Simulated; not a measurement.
MoP (P-6m2): the Drude term of Re ε in the infrared

Re ε of MoP (P-6m2) along x at low photon energies is read from one computed spectrum; the carriers' damping was typed as γ = 0.1 eV. x, y and z are the Cartesian axes of the input cell.

Cell: a, b, c = 3.223, 3.223, 3.191 Å (primitive vectors), 2 atoms.

Method: PBE, independent particles, k-mesh 12×12×11 with interpolation inside its cells, Gaussian parameter 0.15 eV.

Launch of the response step: `dft run input.yaml --threads 4 --pin off --max-ram 8192MiB --backend cpu --events-out ev --progress --plain --runs-dir out`. The run took 29 s, on 4 threads of Arm Neoverse V2 (shared host).

```tsv
photon energy E (eV)	wavelength (µm)	Re ε
0.25	4.96	-339.2
0.30	4.13	-238.5
0.35	3.54	-173.2
0.40	3.10	-128.7
0.50	2.48	-73.5
0.60	2.07	-41.8
0.70	1.77	?
```

A Drude term over a constant background gives Re ε = ε_b − ωp²/(E² + γ²), linear in 1/(E² + γ²).

Working, on the rows shown:

| x = 1/(E² + γ²) (eV⁻²) | y = Re ε |
| --- | --- |
| 13.7931 | -339.2 |
| 10 | -238.5 |
| 7.54717 | -173.2 |
| 5.88235 | -128.7 |
| 3.84615 | -73.5 |
| 2.7027 | -41.8 |

Means: x̄ = 7.2952, ȳ = -165.82. Σ(x − x̄)(y − ȳ) = -2265, Σ(x − x̄)² = 84.59. Slope = -2265 / 84.59 = -26.78; intercept = ȳ − slope · x̄ = 29.574. The line misses the rows shown by at most 1.

Problem. What does the fit predict for the withheld row, and how well does it do?

Solution. At x = 2 the line gives y = -23.992. The run gave -23.3, so the extrapolation is off by 0.69, 0.2 % of the range in the table.

Refitted with all rows, the slope is -26.81 and the intercept 29.862. These give ωp = √(−slope) = 5.18 eV, against 5.16 eV from the program's Fermi-surface sum, and a background ε_b = 29.9 from interband transitions. The values come from a sum over the points of one k-mesh and carry its error, which is largest for Fermi-surface quantities. Spin-orbit coupling is left out.

[Logs are printed without paths, hosts, clocks, repeated set-up lines and the standing remarks that a program may print on its own settings, such as how far it seeks lower states.]
